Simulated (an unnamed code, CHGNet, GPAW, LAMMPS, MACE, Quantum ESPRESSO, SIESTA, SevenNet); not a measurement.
# Liquid 50SiO2-23Al2O3-12ZnO-12Li2O-4CoO (mol %) at 3000 K (86 atoms): one structure in several programs

Wanted: errors of other methods on liquid 50SiO2-23Al2O3-12ZnO-12Li2O-4CoO (mol %) at 3000 K (86 atoms). A plane-wave run serves as the reference.

Main program and level: unnamed code; Kohn-Sham DFT, PBE, PAW, plane waves.

## 1. Starting point

The cell holds 86 atoms: 13 Si, 12 Al, 3 Zn, 6 Li, 1 Co and 51 O. Cell: a = 10.730 Å, b = 10.730 Å, c = 10.730 Å, α = 90.0°, β = 90.0°, γ = 90.0°. 86 atoms (13 Si, 12 Al, 3 Zn, 6 Li, 1 Co, 51 O) placed at random at 2.77 g/cm³, melted at 4000 K for 10 ps at fixed volume with the Morse and Coulomb pair potential with partial charges (Pedone, Malavasi, Menziani, Cormack and Segre, J. Phys. Chem. B 110, 11780 (2006)). Snapshot at the end of a hold of 10 ps at 3000 K and zero pressure.

## 2. Reference: unnamed code, plane waves

The PAW files are the set soft_2.

input.yaml

```yaml
crystal:
  lattice:
    - [10.72952, 0.0, 0.0]
    - [0.0, 10.72952, 0.0]
    - [0.0, 0.0, 10.72952]
  atoms:
    - { symbol: Si, position: [0.56172, 0.49446, 0.66029] }
    - { symbol: Si, position: [0.10349, 0.09927, 0.47443] }
    - { symbol: Si, position: [0.36254, 0.03412, 0.10897] }
    - { symbol: Si, position: [0.89296, 0.14475, 0.67952] }
    [... 76 atom lines left out ...]
    - { symbol: O, position: [0.14269, 0.64926, 0.50709] }
    - { symbol: O, position: [0.74784, 0.96601, 0.95648] }
    - { symbol: O, position: [0.83984, 0.53912, 0.52058] }
    - { symbol: O, position: [0.48721, 0.90655, 0.38493] }
    - { symbol: O, position: [0.66437, 0.91508, 0.18263] }
    - { symbol: O, position: [0.22401, 0.01005, 0.08865] }
magnetization:
  spin_polarized: true
kpoints:
  mp_grid: { grid: [1, 1, 1] }
hamiltonian:
  xc: pbe
scf:
  occupations: { method: fermi_dirac, width: 0.05 }
  lower_state_search: "off"
output:
  forces: true
  eigenvalues: true
  populations: true
  stress: true
```

On the command line:

```bash
$ dft run input.yaml --threads 4 --pin off --max-ram 8192MiB --backend cpu --events-out ev --progress --plain --runs-dir out
```

Numbers of over 12 decimals in the logs are rounded to 6 here.

What it wrote:

```text
[...]
Pseudopotentials: kind: paw
Pseudopotential: Si, paw, valence charge 4, recommended cutoff 420 eV (normal), Si.paw
Pseudopotential: Al, paw, valence charge 3, recommended cutoff 420 eV (normal), Al.paw
Pseudopotential: Zn, paw, valence charge 12, recommended cutoff 420 eV (normal), Zn.paw
Pseudopotential: Li, paw, valence charge 3, recommended cutoff 420 eV (normal), Li.paw
Pseudopotential: Co, paw, valence charge 17, recommended cutoff 420 eV (normal), Co.paw
Pseudopotential: O, paw, valence charge 6, recommended cutoff 420 eV (normal), O.paw
[...]
Crystal: 86 atoms, lattice volume = 1235.210 Å³
Basis set: ecut = 420 eV, 24111 PW (Γ), exchange–correlation on 144×144×144 points (8 copies of the dense FFT grid, shifted against one another)
Bands: 320, of which v1, the nominal top of the filled ones, is band 233 counted from 1 (232 counted from 0)
Symmetry: 1 space group operations
Space group: P1 (ITA 1), of the structure as read, at distance tolerance 1.1e-4 Å
Magnetic group: BNS 1.1 (UNI 1), of the structure as read, at distance tolerance 1.1e-4 Å
k-points: 1
[...]
Initial density: superposition of atomic densities (chi_scale 0.1, normalization cell, long waves kept (reshape's long-wave potential 0.75 eV rms))
Starting moments: Σ|m| = 3 μB on 1 of 86 sites
Initial wavefunctions: pseudopotential atomic-orbital guess
[...]
SCF iter   1: F=—  HF=-60087.899028 eV  |F-HF|=—  |Δ(HF+E_count)|=         —  Δρ=1.13e-1 (↑1.13e-1 ↓6.01e-2)  dr2=3.41e2  dr2_m=1.64e1  M=-0.019 μB ∫|m|=0.200 μB  β_m=0.30  ethr=3.10e-3  ⟨swp⟩=6.0  Hψ=2834  notcnv=0  defer=51
preconditioner: auto → Kerker (q_TF=auto, 2.318 Å⁻¹)  [metal: Δε(μ)=0.160 eV  Ē_g=15.433 eV  σ=0.050 eV  W_gap=0.47  n_scr=250 (ndim 8)  ℏωp=22.3 eV  f_vac=0.070  D(μ)=14.32/eV (n_scr^D=80)]
spin=Collinear: Kerker preconditioning applied to the charge; magnetization (m = ρ↑ − ρ↓) channel mixes plain (no charge-response kernel on spin).
SCF iter   2: F=—  HF=-60028.970158 eV  |F-HF|=—  |Δ(HF+E_count)|=    5.89e1  Δρ=3.69e-2 (↑3.69e-2 ↓3.68e-2)  dr2=6.87e1  dr2_m=4.99e-1  M=-3.088 μB ∫|m|=3.145 μB  β_m=0.30  ethr=3.10e-3  ⟨swp⟩=4.0  Hψ=1331  notcnv=0  defer=162
SCF iter   3: F=—  HF=-60018.933111 eV  |F-HF|=—  |Δ(HF+E_count)|=    1.00e1  Δρ=7.19e-2 (↑7.19e-2 ↓2.15e-2)  dr2=1.26e2  dr2_m=1.44e1  M=-0.036 μB ∫|m|=0.322 μB  β_m=0.30  ethr=3.10e-3  ⟨swp⟩=2.0  Hψ=1214  notcnv=0  defer=162
SCF iter   4: F=—  HF=-60017.628922 eV  |F-HF|=—  |Δ(HF+E_count)|=    1.30e0  Δρ=6.59e-2 (↑6.59e-2 ↓2.77e-2)  dr2=9.83e1  dr2_m=5.04e0  M=-4.984 μB ∫|m|=5.007 μB  β_m=0.30  ethr=3.10e-3  ⟨swp⟩=3.5  Hψ=1463  notcnv=0  defer=160
SCF iter   5: F=—  HF=-60010.102238 eV  |F-HF|=—  |Δ(HF+E_count)|=    7.53e0  Δρ=1.46e-2 (↑1.46e-2 ↓1.34e-2)  dr2=9.19e0  dr2_m=7.39e-1  M=-3.111 μB ∫|m|=3.169 μB  β_m=0.30  ethr=3.10e-3  ⟨swp⟩=3.0  Hψ=1222  notcnv=0  defer=161
Mixer restart at iter 5: flushing history
spin-set hold released at iteration 5 (the charge has settled, or the pull on large starting moments outlasts its swing): the magnetisation degrees of freedom join the quasi-Newton model from the next iteration; the mixer history was flushed
SCF iter   6: F=—  HF=-60009.600323 eV  |F-HF|=—  |Δ(HF+E_count)|=   5.02e-1  Δρ=1.01e-2 (↑9.76e-3 ↓1.01e-2)  dr2=7.06e0  dr2_m=1.35e-1  M=-3.327 μB ∫|m|=3.386 μB  β_m=0.57  ethr=1.98e-3  ⟨swp⟩=2.0  Hψ=744  notcnv=0  defer=157
SCF iter   7: F=—  HF=-60010.896012 eV  |F-HF|=—  |Δ(HF+E_count)|=    1.30e0  Δρ=6.19e-2 (↑6.19e-2 ↓1.20e-2)  dr2=6.49e1  dr2_m=1.02e1  M=-1.005 μB ∫|m|=1.189 μB  β_m=0.29  ethr=1.52e-3  ⟨swp⟩=2.5  Hψ=967  notcnv=0  defer=157  recentre
[...]
SCF iter  12: F=—  HF=-60008.716695 eV  |F-HF|=—  |Δ(HF+E_count)|=   1.07e-1  Δρ=1.47e-3 (↑1.47e-3 ↓8.53e-4)  dr2=2.26e-1  dr2_m=4.77e-3  M=-3.045 μB ∫|m|=3.132 μB  β_m=0.71  ethr=2.30e-4  ⟨swp⟩=2.0  Hψ=752  notcnv=0  defer=157
preconditioner: auto → Resta (q_TF=auto, 2.318 Å⁻¹)  ε∞=3.6  [insulator: Δε(μ)=0.224 eV  Ē_g=13.913 eV  σ=0.050 eV  W_gap=0.81  n_scr=250 (ndim 8)  ℏωp=22.3 eV  f_vac=0.183  D(μ)=6.23/eV (n_scr^D=18)  ε∞_Penn≈3.6]
spin=Collinear: Resta preconditioning applied to the charge; magnetization (m = ρ↑ − ρ↓) channel mixes plain (no charge-response kernel on spin).
SCF iter  13: F=—  HF=-60008.683991 eV  |F-HF|=—  |Δ(HF+E_count)|=   3.27e-2  Δρ=1.96e-3 (↑1.96e-3 ↓1.03e-3)  dr2=1.38e-1  dr2_m=6.73e-3  M=-3.095 μB ∫|m|=3.179 μB  β_m=0.74  ethr=4.85e-5  ⟨swp⟩=3.0  Hψ=855  notcnv=0  defer=157
SCF iter  14: F=—  HF=-60008.680048 eV  |F-HF|=—  |Δ(HF+E_count)|=   3.94e-3  Δρ=1.37e-3 (↑1.37e-3 ↓6.62e-4)  dr2=5.64e-2  dr2_m=3.71e-3  M=-3.148 μB ∫|m|=3.234 μB  β_m=0.68  ethr=2.96e-5  ⟨swp⟩=2.0  Hψ=860  notcnv=0  defer=157
[...]
SCF iter  32: F=—  HF=-60008.679360 eV  |F-HF|=—  |Δ(HF+E_count)|=   3.47e-7  Δρ=3.59e-6 (↑3.59e-6 ↓9.72e-7)  dr2=3.40e-7  dr2_m=3.49e-8  M=-3.283 μB ∫|m|=3.382 μB  β_m=0.61  ethr=7.25e-11  ⟨swp⟩=2.5  Hψ=950  notcnv=0  defer=158
SCF iter  33: F=-60008.679360 eV  HF=-60008.679360 eV  |F-HF|=5.12e-9  |Δ(HF+E_count)|=   3.87e-8  Δρ=1.30e-6 (↑1.30e-6 ↓1.15e-6)  dr2=2.65e-8  dr2_m=1.17e-8  M=-3.283 μB ∫|m|=3.382 μB  ethr=2.15e-11  ⟨swp⟩=14.5  Hψ=4077  notcnv=0
SCF 1 converged in 33 iterations: F = -60008.679360 eV  dr2 = 2.65e-8
[...]
SCF converged after 33 iterations
Magnetization: -3.2830 μB (230.8585 up, 234.1415 down)
Absolute magnetization: 3.3800 μB (∫|ρ↑−ρ↓|, with the PAW one-centre terms)
Spin contamination: 0.0495 ħ² per cell (⟨S²⟩ above its minimum at these occupations)
Per-site moments (μB) at R_I (Å): [(-1.0967774929172464e-5, 0.555027), (-1.6248199833520646e-5, 0.608379), (-4.0526176529675505e-6, 0.628775), (-2.6322554672347498e-5, 0.650669), (5.5584231511240756e-5, [...]
Free energy (F): -60008.679360 eV
Harris-Foulkes:  -60008.679360 eV  (|F-HF|=5.12e-9)
Internal energy: -60008.622773 eV  (E = F + TS)
E sigma→0 (E₀):  -60008.651067 eV
Entropy (-TS):   -0.056587 eV (-0.658 meV/atom)
Fermi energy:    3.697324 eV
--- Per-component energies (eV) ---
[...]
Σ components = -60008.679360   (vs F -60008.679360, Δ=0.00e0)
--- Forces (eV/Å), atoms counted from 1 ---
  atom   1  Si    15.95941291     2.89278990    -0.04316962
  atom   2  Si    -5.00274220     4.07002295    -1.58091954
  atom   3  Si     0.76367753     4.51807839    -3.87829259
  atom   4  Si     1.72780466     1.96543649     0.46420476
[...]
atom  86  O     -2.99826678    -0.74822392     0.60214536
  max |Σ_I F_I| component: 4.02e-5 eV/Å
--- Stress (GPa, compression-positive) ---
       11.179679      -0.518979       0.309025
       -0.518993       3.507402       3.870081
        0.309025       3.870062      -2.453075
  P = ⅓ Tr σ = 4.0780 GPa (40.780 kbar)
--- Band table (eV) ---
  k-point 0 ↑: bands = ["-90.0758", "-53.5000", "-53.4016", "-53.3493", [... 304 levels ...], "12.1571", "12.1698", "12.2490", "12.2986", "12.3520", "12.4481", "12.4906", "12.5843", "12.6303", "12.6499", "12.6698", "12.7545"]
  k-point 0 ↓: bands = ["-93.1026", "-56.5491", "-56.4925", "-56.1026", [... 304 levels ...], "12.1458", "12.1573", "12.2319", "12.2630", "12.3443", "12.4406", "12.4748", "12.5690", "12.5890", "12.6170", "12.6485", "12.7347"]
--- Löwdin populations: 86 sites ---
  site symbol       q [e]    m [muB]
     0     Si      2.3406     0.0003
     1     Si      2.3146    -0.0001
     2     Si      2.4131     0.0001
[...]
85      O      6.9137    -0.0007
  spilling = 0.011070 (of n_electrons = 465.000000)
```

Elapsed: 70 s, on 4 threads of Arm Neoverse V1, shared host; peak memory 2.4 GiB; 4.5 min of CPU time.

Read from the output:

| Item | Value |
| --- | --- |
| free energy | -60008.6794 eV |
| free energy per atom | -697.7753 eV/atom |
| SCF cycles | 33 |
| pressure | 4.078 GPa |
| r.m.s. force component | 3.44 eV/Å |
| longest force | 18.08 eV/Å |
| Fermi energy | 3.697 eV |
| levels partly filled by over 2 per cent | 3 |
| total moment | -3.283 μB |
| absolute moment | 3.38 μB |
| spilling of the projection | 0.01107 |

Neighbours are counted within 2.16 Å (O-Si), 2.38 Å (O-Al), 2.52 Å (O-Li), 2.27 Å (O-Zn), 2.27 Å (O-Co).

Length of the force by element and coordination:

```
element  coordination  atoms  mean length of the force (eV/Å)  spread  least   most
     Al           all     12                             5.69    3.10   1.64   12.1
     Al             4     11                             5.91    3.15   1.64   12.1
     Al             5      1                             3.25       0   3.25   3.25
     Co           all      1                             1.65       0   1.65   1.65
     Li           all      6                             1.00   0.488  0.373   1.77
     Li             1      1                            0.907       0  0.907  0.907
     Li             2      3                            0.991   0.382  0.485   1.41
     Li             3      1                            0.373       0  0.373  0.373
     Li             4      1                             1.77       0   1.77   1.77
      O           all     51                             4.19    3.72  0.539   18.1
      O             1      1                             18.1       0   18.1   18.1
      O             2     30                             3.85    2.58  0.872   11.3
      O             3     19                             4.10    4.02  0.539   16.2
      O             4      1                             2.09       0   2.09   2.09
     Si           all     13                             7.51    3.90   2.66   16.2
     Si             3      1                             13.8       0   13.8   13.8
     Si             4     12                             6.98    3.58   2.66   16.2
     Zn           all      3                             1.31   0.742  0.361   2.17
     Zn             1      1                             2.17       0   2.17   2.17
     Zn             2      1                             1.39       0   1.39   1.39
     Zn             3      1                            0.361       0  0.361  0.361
```

Löwdin charges by element and coordination (they lack the spilled electrons, 0.060 e an atom on average):

```csv
element,coordination,atoms,mean charge (e),spread,least,most
Al,all,12,1.30,0.0627,1.15,1.39
Al,4,11,1.30,0.0651,1.15,1.39
Al,5,1,1.28,0,1.28,1.28
Co,all,1,1.22,0,1.22,1.22
Li,all,6,0.824,0.0316,0.762,0.858
Li,1,1,0.858,0,0.858,0.858
Li,2,3,0.837,0.0121,0.824,0.853
Li,3,1,0.812,0,0.812,0.812
Li,4,1,0.762,0,0.762,0.762
O,all,51,-0.837,0.0585,-1.00,-0.740
O,1,1,-0.855,0,-0.855,-0.855
O,2,30,-0.833,0.0597,-1.00,-0.744
O,3,19,-0.841,0.0592,-0.928,-0.740
O,4,1,-0.857,0,-0.857,-0.857
Si,all,13,1.67,0.044,1.59,1.74
Si,3,1,1.72,0,1.72,1.72
Si,4,12,1.67,0.0433,1.59,1.74
Zn,all,3,1.43,0.0782,1.32,1.50
Zn,1,1,1.32,0,1.32,1.32
Zn,2,1,1.46,0,1.46,1.46
Zn,3,1,1.50,0,1.50,1.50
```

Magnetic moments by element and coordination:

| element | coordination | atoms | mean moment (μB) | spread | least | most |
| --- | --- | --- | --- | --- | --- | --- |
| Al | all | 12 | -1.0e-4 | 3.0e-4 | -6.0e-4 | 5.0e-4 |
| Al | 4 | 11 | -1.0e-4 | 3.0e-4 | -6.0e-4 | 5.0e-4 |
| Al | 5 | 1 | 1.0e-4 | 0 | 1.0e-4 | 1.0e-4 |
| Co | all | 1 | -2.40 | 0 | -2.40 | -2.40 |
| Li | all | 6 | -3.0e-4 | 6.0e-4 | -0.0016 | 1.0e-4 |
| Li | 1 | 1 | -1.0e-4 | 0 | -1.0e-4 | -1.0e-4 |
| Li | 2 | 3 | 0 | 1.0e-4 | -1.0e-4 | 1.0e-4 |
| Li | 3 | 1 | -1.0e-4 | 0 | -1.0e-4 | -1.0e-4 |
| Li | 4 | 1 | -0.0016 | 0 | -0.0016 | -0.0016 |
| O | all | 51 | -0.0092 | 0.0208 | -0.117 | 1.0e-4 |
| O | 1 | 1 | -0.0023 | 0 | -0.0023 | -0.0023 |
| O | 2 | 30 | -0.0076 | 0.0154 | -0.0649 | 1.0e-4 |
| O | 3 | 19 | -0.0126 | 0.0276 | -0.117 | 0 |
| O | 4 | 1 | -3.0e-4 | 0 | -3.0e-4 | -3.0e-4 |
| Si | all | 13 | 0 | 2.0e-4 | -5.0e-4 | 5.0e-4 |
| Si | 3 | 1 | 0 | 0 | 0 | 0 |
| Si | 4 | 12 | 0 | 2.0e-4 | -5.0e-4 | 5.0e-4 |
| Zn | all | 3 | -0.004 | 0.0055 | -0.0117 | -1.0e-4 |
| Zn | 1 | 1 | -0.0117 | 0 | -0.0117 | -0.0117 |
| Zn | 2 | 1 | -1.0e-4 | 0 | -1.0e-4 | -1.0e-4 |
| Zn | 3 | 1 | -1.0e-4 | 0 | -1.0e-4 | -1.0e-4 |

The levels nearest the highest filled one (over half full), pooled over k-points and spins:

| level less the highest filled one (eV) | occupation |
| --- | --- |
| -0.406 | 1 |
| -0.397 | 1 |
| -0.357 | 1 |
| -0.214 | 0.997 |
| -0.160 | 0.991 |
| 0 | 0.822 |
| 0.163 | 0.15 |
| 0.236 | 0.04 |
| 0.738 | 0 |
| 0.857 | 0 |
| 1.06 | 0 |
| 1.24 | 0 |

## 3. Structure statistics

Density 2.42 g/cm³, 14.36 Å³ an atom.

Pair distribution functions g(r), in bins of 0.2 Å:

| r (Å) | total | O-O | O-Si | O-Al | O-Li | O-Zn | O-Co |
| --- | --- | --- | --- | --- | --- | --- | --- |
| 1.30 | 0.15 | 0.00 | 0.81 | 0.00 | 0.00 | 0.00 | 0.00 |
| 1.50 | 1.04 | 0.00 | 4.82 | 1.06 | 0.00 | 0.00 | 0.00 |
| 1.70 | 2.00 | 0.00 | 6.54 | 5.04 | 0.00 | 0.00 | 0.00 |
| 1.90 | 1.12 | 0.00 | 1.50 | 3.62 | 1.30 | 3.52 | 0.00 |
| 2.10 | 0.61 | 0.00 | 0.35 | 1.64 | 1.85 | 1.43 | 4.38 |
| 2.30 | 0.52 | 0.47 | 0.00 | 0.49 | 1.85 | 1.14 | 1.78 |
| 2.50 | 0.95 | 2.21 | 0.00 | 0.65 | 0.24 | 0.00 | 0.00 |
| 2.70 | 0.97 | 1.92 | 0.10 | 0.00 | 0.22 | 0.90 | 4.09 |
| 2.90 | 1.19 | 2.21 | 0.27 | 0.19 | 0.57 | 1.56 | 0.00 |
| 3.10 | 0.94 | 0.99 | 0.46 | 0.50 | 0.99 | 0.32 | 0.00 |
| 3.30 | 0.90 | 0.70 | 0.88 | 0.90 | 0.59 | 0.59 | 1.79 |
| 3.50 | 0.93 | 0.90 | 0.48 | 1.00 | 1.06 | 1.07 | 0.78 |
| 3.70 | 0.96 | 0.63 | 1.42 | 1.07 | 0.95 | 1.66 | 0.00 |
| 3.90 | 0.80 | 0.55 | 0.93 | 1.20 | 1.36 | 1.07 | 0.66 |
| 4.10 | 1.13 | 0.81 | 1.59 | 1.43 | 1.42 | 0.58 | 1.15 |
| 4.30 | 1.11 | 0.98 | 1.31 | 1.35 | 1.38 | 1.23 | 0.51 |
| 4.50 | 1.13 | 0.88 | 1.43 | 1.56 | 0.87 | 1.10 | 0.95 |
| 4.70 | 1.10 | 1.09 | 0.94 | 1.10 | 1.39 | 1.59 | 1.30 |
| 4.90 | 1.04 | 1.14 | 0.93 | 0.86 | 1.14 | 1.33 | 2.84 |
| 5.10 | 0.96 | 1.17 | 0.66 | 0.59 | 0.98 | 0.98 | 1.12 |
| 5.30 | 0.97 | 1.27 | 0.74 | 0.77 | 0.97 | 0.57 | 0.69 |

Bonds by pair of elements; cutoffs follow the first minimum of g(r), held within bounds set by covalent radii, and pairs that aren't listed don't count as bonded:

```
pair A-B  cutoff (Å)  bonds  mean length (Å)  spread (Å)  shortest (Å)  B about A  A about B
    O-Si        2.16     51             1.66       0.153          1.35          1       3.92
    O-Al        2.38     49             1.85       0.196          1.48      0.961       4.08
    O-Li        2.52     14             2.14       0.152          1.85      0.275       2.33
    O-Zn        2.27      6             1.98       0.117          1.80      0.118          2
    O-Co        2.27      2             2.10       0.032          2.07      0.039          2
```

How many atoms have how many bonded neighbours:

```csv
element,mean,1,2,3,4,5
Al,4.08,0,0,0,11,1
Co,2,0,1,0,0,0
Li,2.33,1,3,1,1,0
O,2.39,1,30,19,1,0
Si,3.92,0,0,1,12,0
Zn,2,1,1,1,0,0
```

Oxygen atoms by the number of network formers (Si, P, Ge, B, Al, As, Ga) bound to them:

```
network formers bound to O  O atoms  per cent
                         0        0         0
                         1        8      15.7
                         2       37      72.5
                         3        6      11.8
```

Network units: each former by its oxygen neighbours and how many of them bridge to another former:

| former | O neighbours | bridging O | atoms |
| --- | --- | --- | --- |
| Si | 3 | 3 | 1 |
| Si | 4 | 3 | 6 |
| Si | 4 | 4 | 6 |
| Al | 4 | 3 | 2 |
| Al | 4 | 4 | 9 |
| Al | 5 | 5 | 1 |

Rings of the network by King's shortest-path rule, up to 12 atoms, one path for each pair of neighbours; H, halogens, alkali and alkaline-earth atoms are left out, and the last column divides by all other atoms, bonded or not:

```csv
ring size (atoms),rings,per network atom
4,2,0.025
6,6,0.075
8,9,0.112
10,14,0.175
12,17,0.212
```

## 4. What was run beside it

The programs:
- CHGNet: machine-learned potential, published weights.
- MACE: machine-learned potential, published weights.
- Quantum ESPRESSO 7.5: plane waves; labels (QE) give functional, pseudopotential set and cutoffs of waves/density.
- SevenNet: machine-learned potential, published weights.

All use the same cell and atoms; the electronic-structure runs use the same k-mesh, and an electronic temperature of 580 K (0.05 eV) where levels are smeared.

Differences are against the plane-wave reference, forces as r.m.s. over components; share is that over the reference's r.m.s. force, slope the least-squares factor from reference forces to these. Total energies of different programs have different zeros and aren't compared.

```csv
run,"Δ force, r.m.s. (meV/Å)",share (%),slope,Δ pressure (GPa),cores,CPU time,memory (GiB)
reference,-,-,-,-,4,4.5 min,2.4
CHGNet r2SCAN potential,450,13.1,0.913,-4.40,-,-,-
MACE MP-0b3 medium potential,212,6.17,0.993,0.275,-,-,-
"QE PBE, sssp-1.3.0-efficiency, 60/480 Ry",105,3.04,1.027,0.405,-,-,-
SevenNet l3i5 potential,172,4.99,0.991,-0.0416,-,-,-
```

CPU time is summed over cores on a shared host, where runs went side by side, so it is rough.

Runs without a result: GPAW PBE, LCAO dzp, h 0.18 Å (cut off at its time limit); SIESTA PBE, SZP, shift 0.01 Ry, mesh 500 Ry (cut off at its time limit, the SCF not settling).

## 5. Summary of results

| Quantity | Value |
| --- | --- |
| reference r.m.s. force component | 3.44 eV/Å |
| nearest in forces | QE PBE, sssp-1.3.0-efficiency, 60/480 Ry, 3.0 % |
| farthest in forces | CHGNet r2SCAN potential, 13 % |

What this shows: PBE on plane waves or a grid with other potentials, cutoffs or grids differs from the reference by 3.0 % (QE PBE, sssp-1.3.0-efficiency, 60/480 Ry) of the r.m.s. force; this holds the reference's own error, so differences of a few per cent don't tell which side is nearer the exact PBE result (QE's 60 Ry are 816 eV, against the reference's 420 eV). Machine-learned potentials differ by 5.0 % (SevenNet l3i5 potential) to 13 % (CHGNet r2SCAN potential); they were trained on other programs' data, some at another functional, the PBE(+U) sets with a Hubbard term on some transition metals in oxides and fluorides. In the reference: levels near the Fermi energy are neither full nor empty under the smearing, so no gap is quoted. In the reference: mean Löwdin charges: Al +1.30, Co +1.22, Li +0.82, O -0.84, Si +1.67, Zn +1.43 e (they miss 1.1 % of the electrons, so they add up to more than the cell's charge). The potentials hold different valence shells: 465 electrons in the reference, 489 in Quantum ESPRESSO with SSSP; this bears on differences. The frame stands for 3000 K, but pressures are static and levels are smeared at 580 K, under the temperature of the frame, which matters where levels are partly filled. Machine-learned potentials mimic data converged in k, so the reference's own k-point error enters their differences. In the spin-polarised runs the search for a state of lower energy was switched off. The network of bonds at the start is that of the classical potential that made the cell, and needn't be the one that DFT or experiment would give. The run was spin polarised, started with a moment on one atom, ending at -3.3 μB in the cell; that starting order needn't be the real material's, and it bears on forces, charges and levels. The reference's stress is far from hydrostatic: its diagonal is 11.2, 3.5, -2.5 GPa, compression counted positive. Without a Hubbard term or exact exchange, open shells on Co are likely too delocalised. The electronic-structure runs sample only Γ, in a cell whose shortest periodic width is 11 Å, which is coarse for a cell with partly filled levels.

[Also dropped from logs without a mark: logging warnings of Python, and SIESTA's first energy breakdown and zero terms.]

[Logs are printed without paths, hosts, clocks, repeated set-up lines and the standing remarks that a program may print on its own settings, such as how far it seeks lower states.]

[Hosts, paths, dates, database ids (printed as entryN), source tags and the programs' standing remarks are cut or masked in the printed files.]
